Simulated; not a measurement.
# B_Mg (0) in a 60-atom cell of MgB2C2 (Pnnm), part 2 of 2

One charge state (0) of a antisite in MgB2C2 (Pnnm), run in a cell of 60 host atoms with 1 Mg taken out and 1 B put in.

Plane-wave PAW DFT, PBEsol; relaxation and single points of a defect supercell.

So far. Step 2 (Relaxing the atoms, PBEsol): Among the atoms that came to bonding distance: B25–B44 1.87 Å (from 2.44); B45–B44 1.87 Å (from 2.44); B52–B44 1.84 Å (from 2.42).

**3. Single point**

Level of this step: plane-wave PAW DFT, PBEsol; single point of a neutral defect supercell on the structure relaxed with PBEsol; PAW set soft_1.

This run also reports how far each state near the gap is spread, and the spin density at the nuclei.

q0_M1.point/input.yaml

```yaml
crystal:
  checkpoint: "../q0_M1.relax_smeared.run"
  host: checkpoint
basis:
  ecutwfc: 420
  xc_grid: 2
hamiltonian:
  xc: pbesol
  pseudopotentials: { kind: paw, paw: { folder: soft_1 }, xc_functional: pbe }
kpoints:
  mp_grid: { grid: [1, 1, 1] }
magnetization:
  spin_polarized: true
  initial_magnetization: 1
  spin_locking: { lock_magnetization: hard }
scf:
  occupations: { method: fermi_dirac, width: 0.01 }
  max_iter: 60
output:
  forces: true
  eigenvalues: true
  charged_corrections:
    epsilon: [10.49, 6.47, 9.36]
    static_epsilon: [15.97, 10.3, 13.23]
    defect_position: [0.5, 0.5, 0.666667]
  eigenstates: { localisation: true }
  populations: true
  efg: {}
  band_densities: [{ bands: [v1, v1] }, { bands: [c1, c1] }]
  write_density: true
  write_potential: true
  volumetric_format: npy
checkpoint:
  read: "../q0_M1.relax_smeared.run"
  write: "../q0_M1.point.run"
  compress: false
  write_wavefunctions: false
  write_every: 100000
```

Command:

```console
$ dft run input.yaml --threads 4 --pin off --max-ram 7536MiB --backend cpu --events-out ev --progress --plain --runs-dir out
```

Numbers of over 12 decimals in the logs are rounded to 6 here.

The log of the run:

```text
[...]
crystal.checkpoint: the structure is that of <dir>, a `relax` run, at its step 12: its result, under pbesol at a charge of 0 e; 60 atoms read, 0 with a starting moment; crystal.structure_sha256 for this input is
[...]
Crystal: 60 atoms, lattice volume = 549.435 Å³
Basis set: ecut = 420 eV, 10723 PW (Γ), exchange–correlation on 120×120×120 points (8 copies of the dense FFT grid, shifted against one another)
Bands: 201, of which v1, the nominal top of the filled ones, is band 141 counted from 1 (140 counted from 0)
Symmetry: 1 space group operations
[...]
k-points: 1
[...]
Starting moments: Σ|m| = 1 μB on 60 of 60 sites; this step starts from the density that it was given
[...]
SCF iter   1: F=—  HF=-30774.693352 eV  |F-HF|=—  |Δ(HF+E_count)|=         —  Δρ=6.82e-7 (↑6.82e-7 ↓6.73e-7)  dr2=1.26e-8  dr2_m=1.49e-10  M=1.000 μB ∫|m|=1.124 μB  β_m=0.30  ethr=1.42e-11  ⟨swp⟩=3.5  Hψ=961  notcnv=0
[...]
SCF iter   2: F=-30774.693352 eV  HF=-30774.693352 eV  |F-HF|=1.02e-9  |Δ(HF+E_count)|=  6.26e-10  Δρ=5.11e-7 (↑5.11e-7 ↓5.08e-7)  dr2=6.95e-9  dr2_m=9.46e-11  M=1.000 μB ∫|m|=1.124 μB  ethr=4.48e-12  ⟨swp⟩=6.0  Hψ=1607  notcnv=0
SCF 1 converged in 2 iterations: F = -30774.693352 eV  dr2 = 6.95e-9
[...]
SCF converged after 2 iterations
Magnetization: 1.0000 μB (141.0000 up, 140.0000 down)
Absolute magnetization: 1.1260 μB (∫|ρ↑−ρ↓|, with the PAW one-centre terms)
[...]
Per-site moments (μB) at R_I (Å): [(-0.000116443, 0.957856), (-0.000167532, 0.952517), (0.000155822, 0.950062), [... 57 left out ...]
Free energy (F): -30774.693352 eV
[...]
Internal energy: -30774.693352 eV  (E = F + TS)
E sigma→0 (E₀):  -30774.693352 eV
Fermi energy:    9.001569 (↑ 9.001908, ↓ 8.627756) eV
[...]
--- Forces (eV/Å), atoms counted from 1 ---
  atom   1  Mg    -0.00136973     0.00043171     0.00022860
  atom   2  Mg    -0.00119759    -0.00112603     0.00036573
  [... 25 atoms left out ...]
  atom  28  B      0.00206710     0.00201842     0.00130978
  [... 5 atoms left out ...]
  atom  34  C     -0.00152808    -0.00080856    -0.00144750
  atom  35  C     -0.00191082     0.00007444     0.00114968
  [... 8 atoms left out ...]
  atom  44  B     -0.00005163     0.00036605     0.00021198
  [... 3 atoms left out ...]
  atom  48  B      0.00156311     0.00393929    -0.00044718
  atom  49  B     -0.00353058     0.00380523     0.00055093
  [... 4 atoms left out ...]
  atom  54  C     -0.00222817    -0.00192259     0.00188493
  atom  55  C     -0.00211357    -0.00077585    -0.00066009
  [... 1 atom left out ...]
  atom  57  C     -0.00161058     0.00016278     0.00023969
  [... 2 atoms left out ...]
  atom  60  C     -0.00179312    -0.00482036     0.00012354
  max |Σ_I F_I| component: 5.09e-5 eV/Å
--- PAW observables at the nuclei: V_zz in 10²¹ V/m², potentials from the cell's mean, atoms counted from 1 ---
  [... 54 lines on atoms farther from the defect left out ...]
  atom  28  B  V_zz =    +3.238984   η = 0.0963   by run symmetry: allowed
            electrostatic potential = -325.130039 V   contact ρ = 482.496245 e/Å³   contact ρ_s (e/Å³): all electrons -0.001195, valence -0.000932
  [... 10 lines on atoms farther from the defect left out ...]
  atom  34  C  V_zz =    +3.172021   η = 0.1706   by run symmetry: allowed
[...]
atom  35  C  V_zz =    +2.247176   η = 0.3768   by run symmetry: allowed
[...]
atom  44  B  V_zz =    -0.505911   η = 0.6048   by run symmetry: allowed
[...]
atom  48  B  V_zz =    +3.238922   η = 0.0963   by run symmetry: allowed
[...]
atom  49  B  V_zz =    +3.295083   η = 0.3349   by run symmetry: allowed
[...]
atom  54  C  V_zz =    +3.171735   η = 0.1707   by run symmetry: allowed
[...]
atom  55  C  V_zz =    +2.247669   η = 0.3765   by run symmetry: allowed
[...]
atom  57  C  V_zz =    +2.547563   η = 0.1180   by run symmetry: allowed
[...]
atom  60  C  V_zz =    +3.060873   η = 0.3278   by run symmetry: allowed
[...]
--- Band table (eV) ---
[...]
--- Löwdin populations: 60 sites ---
  site symbol       q [e]    m [muB]
     0     Mg      8.3181     0.0008
     1     Mg      8.3158     0.0000
  [... 25 atoms left out ...]
    27      B      3.0868    -0.0035
  [... 5 atoms left out ...]
    33      C      4.5428     0.0324
    34      C      4.4384     0.0189
  [... 8 atoms left out ...]
    43      B      2.8412     0.6031
  [... 3 atoms left out ...]
    47      B      3.0868    -0.0035
    48      B      3.0543    -0.0037
  [... 4 atoms left out ...]
    53      C      4.5428     0.0324
    54      C      4.4384     0.0189
  [... 1 atom left out ...]
    56      C      4.4390    -0.0058
  [... 2 atoms left out ...]
    59      C      4.5543     0.0060
  spilling = 0.005266 (of n_electrons = 281.000000)
--- Band densities, each state counted as filled ---
  window                                       electrons  max residual (eV)  cut levels
  bands: [v1, v1]                    1.000000 + 1.000000             1.0e-5           0
  bands: [c1, c1]                    1.000000 + 1.000000             1.2e-5           0
```

Elapsed: 9.6 s, on 4 threads of Arm Neoverse V1, shared host; peak memory 0.88 GiB.

From eigenstates.tsv, first k-point; energies on the run's zero. The participation number counts the atoms that a state is spread over, of 60; bands count from 0.

```tsv
spin	band	energy (eV)	occupation	participation	largest share on	share
down	134	6.834	1.00	41.2	C15	0.07
down	135	7.009	1.00	21.6	C60	0.13
down	136	7.024	1.00	19.8	C34	0.10
down	137	7.164	1.00	23.0	C18	0.06
down	138	7.628	1.00	23.3	C60	0.06
down	139	7.902	1.00	45.0	C14	0.03
down	140	9.357	0.00	30.5	B25	0.06
down	141	9.367	0.00	27.6	B51	0.11
down	142	9.391	0.00	24.5	B44	0.14
down	143	9.948	0.00	24.6	B44	0.16
down	144	10.241	0.00	27.2	B9	0.06
up	135	6.961	1.00	21.1	C60	0.13
up	136	6.992	1.00	19.9	C34	0.10
up	137	7.156	1.00	22.9	C18	0.06
up	138	7.620	1.00	23.3	C60	0.06
up	139	7.871	1.00	46.0	C14	0.03
up	140	8.677	1.00	7.3	B44	0.35
up	141	9.330	0.00	30.2	B25	0.06
up	142	9.343	0.00	27.6	B51	0.11
up	143	9.730	0.00	40.4	B6	0.05
up	144	10.215	0.00	26.9	B9	0.06
up	145	10.380	0.00	27.9	B49	0.09
```

Under PBEsol at the zone centre alone, the highest filled state is spin up, spread over 7 of 60 atoms, and the lowest empty one, 0.65 eV above it, is spin up, spread over 30 of 60 atoms.

Valence electrons by atom (Löwdin), nearest atoms first, with the excess over far atoms of the same element, which can also hold differences between inequivalent host sites (the log counts sites from 0):

```tsv
atom	distance from the centre (Å)	electrons	excess
B44	0.99	2.841	-0.326
C55	2.34	4.438	-0.167
C57	2.34	4.439	-0.167
C35	2.34	4.438	-0.167
C54	2.36	4.543	-0.063
B49	2.37	3.054	-0.113
C34	2.37	4.543	-0.063
B48	2.42	3.087	-0.080
```

The largest moments in the atoms' spheres: B44 0.21, C54 0.02, C34 0.02, C35 0.01, C55 0.01, C59 0.01 μB.

Isotropic hyperfine couplings from the contact spin densities (Fermi contact term with core polarisation, no dipolar part), the largest:

```tsv
atom	isotope	distance from the centre (Å)	contact spin density (e/Å³)	A (MHz)
B44	11B	0.99	2.08	441.4
C57	13C	2.34	0.183	30.5
C60	13C	2.46	0.103	17.1
C34	13C	2.37	0.0803	13.4
C54	13C	2.36	0.0802	13.4
C35	13C	2.34	0.0470	7.8
C55	13C	2.34	0.0470	7.8
Mg22	25Mg	4.42	0.154	-6.3
Mg42	25Mg	4.41	0.154	-6.2
C59	13C	3.83	0.0343	5.7
```

Spin density in the bc plane at fractional x = 0.500, through the centre, with atoms of Mg and C and B within 0.45 Å of it.

Ten even steps from '_' (0.00 e/Å³) to '@' (0.30 e/Å³), each cell a mean:
```
________________________________________________
________________________________________________
________________________________________________
________________________________..______________
______________________..________________________
____________________----::______________________
__________________::####--..____________________
__________________--@@@@==..____________________
__________________::****--..____________________
____________________::::..______________________
________________________________..______________
________________________________..______________
________________________________________________
________________________________________________
________________________________________________
________________________________________________
________________________________________________
________________________________________________
________________________________________________
________________________________________________
________________________________________________
________________________________________________
________________________________________________
```
Columns run along b (8.5 Å), rows up along c (8.3 Å). Atoms in or near the plane, at fractional coordinates: Mg at (0.00, 0.17), Mg at (0.51, 0.99), C at (0.72, 0.17), C at (0.29, 0.17), Mg at (0.99, 0.50), Mg at (0.51, 0.35), C at (0.72, 0.50), C at (0.28, 0.50), Mg at (0.99, 0.83), B at (0.42, 0.67), C at (0.72, 0.83), C at (0.28, 0.83).

Electrostatic potential energy in the bc plane at fractional x = 0.500, through the centre, with atoms of Mg and C and B within 0.45 Å of it. With pseudopotentials it is smooth inside the atoms' cores, unlike the true potential.

Ten even steps from '_' (-70 eV) to '@' (11 eV), each cell a mean:
```
@@@@@@@@%%####@@@@@@**..__..##@@@@%%####%%@@@@@@
##%%@@@@@@%%%%%%@@@@%%++--++%%@@@@%%%%%%@@@@%%##
..++%%@@@@##++++##@@@@%%%%%%@@@@**==++%%@@%%**::
__--%%@@@@++::::**@@@@@@@@@@@@%%==::--##@@%%==__
..==%%@@@@**----##@@@@@@@@@@@@@@**--==%%@@%%++..
**%%@@@@@@%%####%%%%@@@@@@@@@@@@@@%%%%@@@@@@%%**
@@@@@@@@%%##%%%%##**##%%@@@@@@@@@@%%####@@@@@@@@
@@@@@@%%##**##%%##++**%%@@@@@@@@@@%%**##%%@@@@@@
%%@@@@@@%%##%%%%%%**##@@@@@@@@@@@@%%##%%@@@@@@%%
++##@@@@@@%%**##%%%%@@@@@@@@@@@@%%####@@@@@@%%++
__==%%@@@@**----**@@@@@@@@@@@@@@++--==%%@@%%++__
__--%%@@@@++::::**@@@@@@@@@@@@%%==::--##@@%%==__
::**%%@@@@##++**%%@@@@%%##%%@@@@##++**%%@@@@**--
##%%@@@@@@%%%%%%@@@@##==::==%%@@@@%%%%%%@@@@%%##
@@@@@@@@%%####@@@@@@**____..##@@@@%%####%%@@@@@@
@@@@@@@@%%####%%@@@@**..__::##@@@@%%****%%@@@@@@
%%%%@@@@@@%%%%%%@@@@%%**++**%%@@@@%%%%%%@@@@@@%%
::++%%@@@@%%**++##@@@@@@%%@@@@@@##++**@@@@@@##==
__..##@@@@**--::++@@@@@@@@@@@@%%==::--%%@@%%++__
__::##@@@@##--::++@@@@@@@@@@@@%%==::==%%@@@@**..
==**%%@@@@%%##**%%@@@@%%%%%%@@@@##**##@@@@@@%%++
%%%%@@@@%%%%%%@@@@@@%%++==**%%@@@@%%%%%%@@@@@@%%
@@@@@@@@%%**##%%@@@@**..__..##@@@@%%****%%@@@@@@
```
Columns run along b (8.5 Å; values clipped at the 3rd and 97th percentile), rows up along c (8.3 Å). Atoms in or near the plane, at fractional coordinates: Mg at (0.00, 0.17), Mg at (0.51, 0.99), C at (0.72, 0.17), C at (0.29, 0.17), Mg at (0.99, 0.50), Mg at (0.51, 0.35), C at (0.72, 0.50), C at (0.28, 0.50), Mg at (0.99, 0.83), B at (0.42, 0.67), C at (0.72, 0.83), C at (0.28, 0.83).

Valence density in the bc plane at fractional x = 0.500, through the centre, with atoms of Mg and C and B within 0.45 Å of it. It is the smooth field of the valence electrons, not physical close to the nuclei.

Ten steps, logarithmic in the rise over the least value, from '0' (0 e/Å³) to '9' (22 e/Å³), each cell a mean:
```
000112221038982112321100
210123332115641123331112
840123443100101234432147
961124443210001244431169
851124443210001234431148
210123433211000123331112
000123332221000012321100
000122222222100012221100
000123332221000023321100
420123433211000134431114
851124443210001234431158
961124443200001244432159
730123443101111234432136
100113332116751123331101
000112221038982112221100
000112221037972112221100
100112332113421123321100
641123443210001234431015
972123444210001344431048
972123443210001244431038
530123443110001234431014
000112322114541123321100
000112221038972112221100
```
Columns run along b (8.5 Å), rows up along c (8.3 Å). Atoms in or near the plane, at fractional coordinates: Mg at (0.00, 0.17), Mg at (0.51, 0.99), C at (0.72, 0.17), C at (0.29, 0.17), Mg at (0.99, 0.50), Mg at (0.51, 0.35), C at (0.72, 0.50), C at (0.28, 0.50), Mg at (0.99, 0.83), B at (0.42, 0.67), C at (0.72, 0.83), C at (0.28, 0.83).

From the caveats of place-levels on the PBEsol run of this state at the zone centre alone, each cut to its opening words:

- charge 0 (1 μB): its only k-point is the zone centre, where a defect's energies can be off by tenths of an eV or more
- charge 0 (1 μB): its displacements don't fall off away from the defect: farther atoms stand 0.027 Å off the host's places
- charge 0 (1 μB): flagged: stability check not made

**4. What came out**

| Item | Value |
| --- | --- |
| charge | 0 |
| total moment | 1.00 μB, locked in the input |
| energy gained in the first finished relaxation of this state as set up | 3.06 eV, from the randomly displaced start |
| largest displacement from the ideal sites | 0.99 Å |
| neighbours of B44 | C 1.71, C 1.73, C 1.73, B 1.84, B 1.87, B 1.87 Å |
| move of B44 off its site | 0.99 Å |
| highest filled state at the first k-point | spin up, spread over 7 of 60 atoms |
| lowest empty state at the first k-point | 0.65 eV above it, spin up, spread over 30 of 60 atoms |
| largest contact hyperfine coupling | 441 MHz (11B, B44) |

**Reading.** At charge 0 the cell relaxes by 3.06 eV from its start (a figure that depends in part on that start) in its first finished relaxation; after the last one (PBEsol) atoms stand up to 0.99 Å from the ideal sites; at the first k-point the highest filled state is spread over 7 of 60 atoms and the lowest empty one lies 0.65 eV above it. place-levels (PBEsol) holds charge 0 at 1 μB. The energy fell by 3.064 eV from the randomly displaced start; against the sites as typed, B44 ends farthest off, by 0.99 Å, once the mean shift is taken out. B44 ends 0.99 Å from where it was put, so the defect's name tells the start alone. What this leaves open: sampling at the zone centre alone can move energies of charged and open-shell states by tenths of an eV or more in cells of this size; the images are only 8.3 Å apart; PBEsol makes the gap too small and tends to spread out bound carriers.

[Logs are printed without paths, hosts, clocks, repeated set-up lines and the standing remarks that a program may print on its own settings, such as how far it seeks lower states.]

[Hosts, paths, dates, database ids (printed as entryN), source tags and the programs' standing remarks are cut or masked in the printed files.]

[A defect's name tells the site on which it was built; relaxed atoms can leave that site.]

[For some hosts the program warned that the k-mesh of the response run may be too coarse for force constants and the static dielectric constant; such warnings are not shown here.]
